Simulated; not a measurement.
# Bands by layer and vacuum level of monolayer Bi2Se3, strain -2 %, part 2 of 2

Wanted: the bands by layer, the work function or ionisation potential, and valence spectra of monolayer Bi2Se3, strain -2 %. Spin–orbit coupling is left out of the bands unless a step names it.

DFT, PBEsol, plane-wave PAW, scalar-relativistic; PAW set soft_1.

So far, gap on the k-mesh (eV): step 2 (relaxing the atoms) 0.988.

### 3. Bands by layer (continued)

A(k,E), middle over k along the path and E. Zero: valence-band maximum.

Ten even steps from '_' (0.00 eV⁻¹) to '@' (1.79 eV⁻¹), each cell a mean:
```
####++++++--..______________________==##++........--::..==##
::::--==::::====::______________::------==++++****++==++--::
________::--..__====::______::==----------::::::::__________
----::......----::====**--++--..--::::::::::..........::----
____..--==--::::::......--..::==----......::::::::::::::____
..__________....--==----====--......____________....______..
____________________--::__..--::........____________________
______________________..--::________________________________
________________..__..____________..________________________
++==--==++==**========::::::--====::::::::..____..::::--==++
....::====----::--++**####%%======++++====++####++==----....
----::..____..::--::==@@@@@@**--::::--==--::::::::::--::----
____........--====++##======**##**--____..::........________
::..____::++==::--==..______..----++##++==....______..::::::
____..==--____--==______________--..::----++++**++--::..____
::====..__--**--__________________--..__::..::::--==++++==::
##++**##**--________________________::--..____________--++##
::::..__________________________________::----::--------::::
____________________________________________________________
____________________________________________________________
____________________________________________________________
____________________________________________________________
```
Columns: k along the path (Å⁻¹) from 0 to 2.44; rows upwards: E (eV) from -7.19 to 5.11.

Peaks of A(k,E) at the labelled points: for each region the eleven nearest the zero at most, each over 6 % of that point's highest, and the highest may be left out; weight and spread sum the levels within three half widths or 0.3 eV, so near peaks share levels. Peaks of the spectral function, the first 40 of 91 rows:

```csv
point,weight on,E (eV),A (1/eV),weight near the peak,rms spread of levels (eV)
K,total,-4.51,6.478,1,0
K,total,-3.97,12.39,2,0
K,total,-3.37,6.438,1,0
K,total,-2.39,12.67,2,0
K,total,-1.41,6.436,1,0
K,total,-0.41,12.45,2,0
K,total,2.29,6.179,1,0
K,total,3.19,12.6,2,0
K,total,4.45,6.261,1,0
K,total,5.01,12.33,2,0
K,top,-4.51,2.328,0.361,0
K,top,-3.97,2.91,0.466,0
K,top,-3.37,3.056,0.479,0
K,top,-2.39,5.571,0.88,0
K,top,-1.41,2.031,0.315,0
K,top,-0.41,4.03,0.647,0
K,top,2.29,2.719,0.441,0
K,top,3.19,5.056,0.803,0
K,top,4.45,2.272,0.364,0
K,top,5.01,3.553,0.575,0
K,middle,-4.51,1.818,0.277,0
K,middle,-3.97,6.563,1.066,0
K,middle,-2.39,1.524,0.239,0
K,middle,-1.41,2.371,0.37,0
K,middle,-0.41,4.385,0.705,0
K,middle,2.29,0.737,0.118,0
K,middle,3.19,2.48,0.393,0
K,middle,4.45,1.714,0.272,0
K,middle,5.01,5.216,0.848,0
Γ,total,-1.87,6.332,1,0
Γ,total,-1.27,13.16,2,0
Γ,total,-0.95,13.74,3,0.093
Γ,total,-0.75,8.639,5,0.155
Γ,total,-0.61,13.87,3,0.07
Γ,total,-0.27,6.774,1,0
Γ,total,0.99,6.403,1,0
Γ,total,2.25,12.52,2,0
Γ,total,2.81,6.586,1,0
Γ,total,3.31,12.84,2,0
Γ,top,-1.87,1.741,0.274,0
```

The DOS has structure finer than the step of the table below, so its rows give means over 1 eV, whole bins alone (the curve runs from -24.3 to 6.29 eV). Peaks (eV: height): total -22.4: 86.9; Se 4p -2.0: 4.31, -1.1: 5.24, -0.7: 5.56, -0.2: 6.98; Se 4s -13.7: 0.760, -13.2: 1.51, -11.8: 5.51, -9.7: 0.923; Bi 6p -3.3: 2.19, 2.6: 4.04, 3.1: 3.34, 4.5: 3.25; Bi 6s -10.1: 2.29, -9.8: 2.75, -9.2: 1.50, -0.2: 0.969.

The DOS by E, zero at the valence-band maximum; means over each step; values in states/eV/cell:

```csv
E (eV),total,Se 4p,Se 4s,Bi 6p,Bi 6s,Bi 5d
-23,4.47,0.00778,0.00455,6.7e-4,4.9e-5,4.45
-22,15.5,0.0224,0.0103,0.00204,1.3e-4,15.5
-21,0,0,0,0,0,0
-20,0,0,0,0,0,0
-19,0,0,0,0,0,0
-18,0,0,0,0,0,0
-17,0,0,0,0,0,0
-16,0,0,0,0,0,0
-15,0,0,0,0,0,0
-14,0.398,0.0136,0.216,0.0214,0.147,0
-13,1.63,0.0695,0.944,0.164,0.453,0.00159
-12,3.96,0.0490,3.16,0.415,0.315,0.0131
-11,0.0223,0.00210,0.00532,5.7e-4,0.0142,0
-10,2.38,0.253,0.441,0.0328,1.64,0.00171
-9,1.22,0.117,0.400,0.0263,0.677,7.1e-4
-8,0.383,0.0273,0.156,0.00237,0.196,0
-7,0,0,0,0,0,0
-6,0,0,0,0,0,0
-5,0.827,0.438,0.0184,0.363,0.00152,5.1e-4
-4,1.95,1.10,0.0326,0.792,0.0168,0.00169
-3,3.75,2.25,0.105,1.32,0.0418,0.00369
-2,4.45,2.97,0.112,1.26,0.0501,0.00601
-1,4.29,3.88,0.0164,0.240,0.0836,0.0122
0,2.73,2.27,0.0123,0.112,0.289,0.00349
1,0.0650,0.00632,0.0110,0.0441,9.4e-4,0
2,2.43,0.744,0.155,1.41,0.0141,0.00148
3,4.29,1.45,0.102,2.49,0.0343,0.00158
4,3.12,1.06,0.0398,1.65,0.00424,1.6e-4
5,3.27,0.927,0.0226,1.14,0.00103,1.3e-4
```

Simulated valence spectra by photon energy, shown to 13 eV, since a deeper line would dwarf them at some energies; the 100 % can be that line's tail at the edge; this run's widths, added to any smearing of the DOS itself: Gaussian 0.15 eV, Lorentzian 0.1 eV plus 0.08 an eV of depth. Table of intensity by binding energy, zero at the valence-band maximum; values in % of the maximum within 13 eV:

```csv
binding energy (eV),21.2 eV,40.8 eV,250 eV,1486.7 eV,5950 eV
-1.0,1.86,3.12,2.08,3.05,3.09
-0.5,3.99,5.28,4.20,5.17,4.89
0.0,50.6,51.5,50.8,50.8,42.9
0.5,70.0,68.7,69.0,69.9,54.7
1.0,72.9,73.1,71.0,70.5,52.2
1.5,60.9,66.4,58.8,57.3,49.3
2.0,81.1,87.8,75.4,76.4,73.0
2.5,70.9,76.9,65.1,67.8,68.4
3.0,49.9,52.0,44.5,50.4,53.6
3.5,45.7,46.5,39.2,46.5,50.7
4.0,23.5,23.5,19.8,25.9,29.2
4.5,21.4,21.6,17.8,24.1,28.1
5.0,9.30,10.8,8.44,12.2,14.4
5.5,3.14,5.50,3.73,6.19,7.62
6.0,1.78,4.47,2.86,5.19,6.67
6.5,1.30,4.27,2.82,5.25,7.05
7.0,1.14,4.45,3.28,5.94,8.38
7.5,1.28,5.09,4.69,7.82,11.7
8.0,1.96,6.70,8.42,12.6,20.3
8.5,2.77,8.40,12.1,17.4,28.9
9.0,4.65,11.9,19.7,26.8,46.0
9.5,6.64,15.2,26.7,35.8,62.8
10.0,6.78,15.1,25.5,35.4,62.7
10.5,3.92,12.6,18.9,26.5,44.7
11.0,-,13.4,20.5,26.5,41.3
11.5,-,21.1,38.5,45.1,68.5
12.0,-,29.4,57.3,65.3,99.6
12.5,-,25.4,45.7,54.2,83.4
```

Maxima picked by a test of local sharpness, so broad peaks and shoulders can be missing; peaks within 0.45 eV of a curve's cut are left out. Valence peaks, by row, the first 40 of 48 rows:

```csv
photon energy (eV),binding energy (eV),height (% of the maximum within 13 eV),main shell,its share (%)
21.2,9.788,7.154,Bi 6s,47.84
21.2,4.488,21.51,Se 4p,67.68
21.2,3.238,56.51,Se 4p,75.25
21.2,2.438,73.06,Se 4p,79.93
21.2,1.988,81.79,Se 4p,82.63
21.2,1.138,80.56,Se 4p,95.26
21.2,0.6881,83.41,Se 4p,97.3
21.2,0.2381,100,Se 4p,95.14
40.8,22.44,724.9,Bi 5d,99.95
40.8,12.04,29.49,Se 4s,62.41
40.8,9.738,15.72,Se 4s,37.93
40.8,4.488,21.66,Se 4p,53.3
40.8,3.238,59,Se 4p,69.59
40.8,2.438,79.66,Se 4p,76.15
40.8,1.988,88.65,Se 4p,79.25
40.8,1.188,82.43,Se 4p,90.69
40.8,0.6881,80.83,Se 4p,93.7
40.8,0.2381,100,Se 4p,93.28
250,22.44,79.07,Bi 5d,99.18
250,11.99,57.42,Se 4s,92.09
250,9.688,27.45,Se 4s,59.34
250,4.488,17.93,Se 4p,76.34
250,3.238,49.84,Se 4p,83.71
250,2.438,67.45,Se 4p,86.45
250,1.988,76.02,Se 4p,88.79
250,1.138,78.23,Se 4p,96.43
250,0.6881,81.57,Se 4p,96.85
250,0.2381,100,Se 4p,93.68
1487,22.44,637.3,Bi 5d,99.9
1487,12.04,65.48,Se 4s,79.74
1487,9.738,37.33,Bi 6s,40.17
1487,4.488,24.25,Se 4p,60.81
1487,3.238,56.27,Se 4p,69.15
1487,2.438,69.64,Se 4p,73.27
1487,1.988,76.9,Se 4p,76.78
1487,1.138,77.18,Se 4p,90.57
1487,0.6881,82.53,Se 4p,91.77
1487,0.2381,100,Se 4p,86.25
5950,22.44,716.8,Bi 5d,99.88
5950,12.04,100,Se 4s,77.41
```

From the valence-band maximum. Planar mean, electrostatic potential against z:

```csv
z (Å),"planar mean, electrostatic potential (eV)"
0,5.90
1,5.90
2,5.90
3,5.90
4,5.90
5,5.88
6,5.47
7,0.338
8,-2.81
9,-9.50
10,-1.30
11,-0.175
12,-1.48
13,-9.46
14,-2.62
15,0.488
16,5.50
17,5.88
18,5.90
19,5.90
20,5.90
21,5.90
```

Shapes are the site's partial DOS without matrix elements, which overweights lines from ligand s bands. Intensity against emission energy less the core level's binding energy, zero at the valence-band maximum; read off at these points; values in % of the unpolarised maximum:

```csv
emission energy less the core level's binding energy (eV),Se K-beta valence,"Se K-beta valence, E along x","Se K-beta valence, E along y","Se K-beta valence, E along z",Se L3-N1
-24.0,0.714,0.709,0.709,0.724,1.10
-23.0,0.839,0.833,0.833,0.852,1.40
-22.0,0.917,0.911,0.911,0.931,1.66
-21.0,0.943,0.936,0.936,0.956,1.87
-20.0,0.991,0.984,0.984,1.01,2.27
-19.0,1.09,1.08,1.08,1.11,2.92
-18.0,1.24,1.22,1.22,1.26,3.97
-17.0,1.45,1.42,1.42,1.49,5.78
-16.0,1.76,1.72,1.72,1.83,9.24
-15.0,2.23,2.16,2.16,2.37,17.1
-14.0,2.95,2.83,2.83,3.19,36.6
-13.0,3.82,3.71,3.71,4.04,72.7
-12.0,4.69,4.71,4.71,4.65,99.5
-11.0,5.97,6.17,6.17,5.55,59.7
-10.0,7.67,7.88,7.88,7.23,40.7
-9.0,8.52,8.48,8.48,8.59,31.9
-8.0,9.32,9.22,9.22,9.52,18.2
-7.0,12.0,12.0,12.0,12.0,9.17
-6.0,18.5,18.6,18.6,18.2,5.79
-5.0,32.1,32.4,32.4,31.4,5.15
-4.0,53.3,54.0,54.0,51.9,6.02
-3.0,76.8,76.9,76.9,76.7,8.09
-2.0,94.6,92.9,92.9,98.1,7.64
-1.3,99.9,97.4,97.4,105,4.90
-1.2,100.0,97.5,97.5,105,4.54
-1.0,99.2,97.2,97.2,103,3.94
0.0,74.4,75.2,75.2,72.8,2.38
1.0,37.7,38.1,38.1,36.8,1.37
```

Window up to 6.3 eV. Shell moments, by row:

```csv
element,shell,occupied states an atom,centre of occupied part (eV),rms width of occupied part (eV),centre up to the window's top (eV),rms width up to the window's top (eV)
Se,4s,1.879,-11.29,2.463,-10.51,4.006
Se,4p,4.489,-2.196,2.316,-0.8335,3.208
Bi,6s,1.965,-9.289,3.485,-9.123,3.739
Bi,6p,2.377,-4.16,3.391,0.2621,4.371
Bi,5d,9.998,-22.38,0.8388,-22.38,0.8998
```

Shapes are the site's partial DOS without matrix elements, which overweights lines from ligand s bands. Emission peaks, by row:

```csv
line,energy (eV),height (%)
Se K-beta valence,-1.238,100
"Se K-beta valence, E along x",-1.188,97.56
"Se K-beta valence, E along y",-1.188,97.56
"Se K-beta valence, E along z",-1.288,105
Se L3-N1,-12.09,100
```

Recipe: projected DOS times atomic cross section and asymmetry factor (unpolarised light, 60° from the beam), occupied states only, Fermi edge at 300 K, a Lorentzian width of 0.1 eV growing by 0.08 eV per eV of binding energy, and a resolution of 0.15 eV. Each atom is damped by exp[−depth/(λ cos θ)], θ = 75° from the normal, λ from the universal curve. Curves are cut 10 eV under the photon energy, above any shell that the free atom's threshold puts out of reach, or at the lower edge of the window: 10.7 eV at 21.2 eV, 24.3 eV at 40.8 eV, 24.3 eV at 250 eV, 24.3 eV at 1486.7 eV and 24.3 eV at 5950 eV. Matrix elements of the solid and inelastic losses aren't modelled, nor non-dipole terms, which matter above 3 keV.

How the area divides among the shells (%):

```csv
shell,21.2 eV,40.8 eV,250 eV,1486.7 eV,5950 eV
Se 4s,0.0,2.3,23.6,6.8,8.8
Se 4p,83.2,10.4,37.5,10.3,5.7
Bi 6s,3.0,0.3,3.7,2.2,4.8
Bi 6p,13.8,2.1,2.3,1.8,3.6
Bi 5d,0.0,84.9,32.8,78.8,77.1
```

Regions along c: top from 12.2 to 18.5 Å, middle from 9.7 to 12.2 Å.

States with weight above 0.08 nearest the zero at K of the zone, within the window kept, -4.9 to 5.1 eV (levels that the program groups as degenerate share a row):

```csv
E (eV),"weight, total","weight, top","weight, middle"
-4.51,1.00,0.36,0.28
-3.96,2.00,0.47,1.07
-3.36,1.00,0.48,0.04
-2.39,2.00,0.88,0.24
-1.41,1.00,0.32,0.37
-0.40,2.00,0.65,0.70
2.28,1.00,0.44,0.12
3.19,2.00,0.80,0.39
4.46,1.00,0.36,0.27
5.02,2.00,0.57,0.85
```

States with weight above 0.08 nearest the zero at Γ of the zone, within the window kept, -4.9 to 5.1 eV (levels that the program groups as degenerate share a row):

```csv
E (eV),"weight, total","weight, top","weight, middle"
-1.86,1.00,0.27,0.45
-1.26,2.00,0.48,1.05
-0.95,2.00,0.97,0.07
-0.75,1.00,0.43,0.13
-0.60,2.00,0.63,0.74
-0.27,1.00,0.42,0.15
0.99,1.00,0.31,0.37
2.26,2.00,0.79,0.42
2.81,1.00,0.29,0.42
3.31,2.00,0.82,0.36
```

States with weight above 0.08 nearest the zero at M of the zone, within the window kept, -4.9 to 5.1 eV (levels that the program groups as degenerate share a row):

```csv
E (eV),"weight, total","weight, top","weight, middle"
-3.26,1.00,0.27,0.46
-2.85,1.00,0.29,0.42
-2.10,1.00,0.48,0.04
-1.86,1.00,0.42,0.17
-1.12,1.00,0.33,0.34
-0.81,1.00,0.27,0.45
-0.56,1.00,0.38,0.24
1.74,1.00,0.41,0.17
2.85,1.00,0.39,0.22
2.89,1.00,0.41,0.18
```

The largest force component on a free atom is 0.084 eV/Å. The relaxation held a dispersion term that this run leaves out, so the two needn't agree; the term doesn't enter the levels.

### 4. What came out

| Item | Value |
| --- | --- |
| ionisation potential | 5.90 eV |
| electron affinity (Kohn–Sham) | 4.98 eV |

**Reading.** The valence top of monolayer Bi2Se3, strain -2 % lies 5.90 eV below the vacuum and the lowest empty level 4.98 eV. The gap on the path is indirect, from a point between K and Γ to Γ. At 21.2 eV the valence spectrum has its highest listed peaks within 10.2 eV at 0.2 eV (Se 4p), 0.7 eV (Se 4p), 1.1 eV (Se 4p), 2.0 eV (Se 4p) and 2.4 eV (Se 4p). At 1486.7 eV the valence spectrum has its highest listed peaks within 13 eV at 0.2 eV (Se 4p), 0.7 eV (Se 4p), 1.1 eV (Se 4p), 2.0 eV (Se 4p) and 2.4 eV (Se 4p), and the deeper Bi 5d line at 22.4 eV is higher still (without the spin–orbit splitting that a measurement shows). The shell named is the one with most of the intensity, cross sections included, not always the one with most states there. The strain counts from the parent's lattice, not from this functional's own. Where the k-mesh misses a band edge that the path finds, ionisation potential and affinity are moved to the path's edges (step: bands). Semilocal functionals put filled localised shells such as Bi 5d too near the top of the filled states. Spin–orbit coupling is left out, which matters for the heavy atoms here. The affinity uses the Kohn–Sham gap, which is too small, so the true affinity is lower and the true ionisation potential usually higher.

Run times and hardware (Bi2Se3, 5 atoms, k-mesh 6×6×1, cutoff 420 eV), all on 4 threads of AMD EPYC 7B13 (Zen 3), shared host:

| run | level | wall time |
| --- | --- | --- |
| relaxation of atoms | PBEsol+D3(BJ) | 4.1 s |
| SCF, states at listed k-points and DOS | PBEsol | 8.5 s |

[Logs are printed without paths, hosts, clocks, repeated set-up lines and the standing remarks that a program may print on its own settings, such as how far it seeks lower states.]

[Hosts, paths, dates, database ids (printed as entryN), source tags and the programs' standing remarks are cut or masked in the printed files.]

[Maps of the electrostatic potential energy from the program leave out the sawtooth potential of an applied field or a dipole correction, so their vacuum need not be flat; work functions include it.]
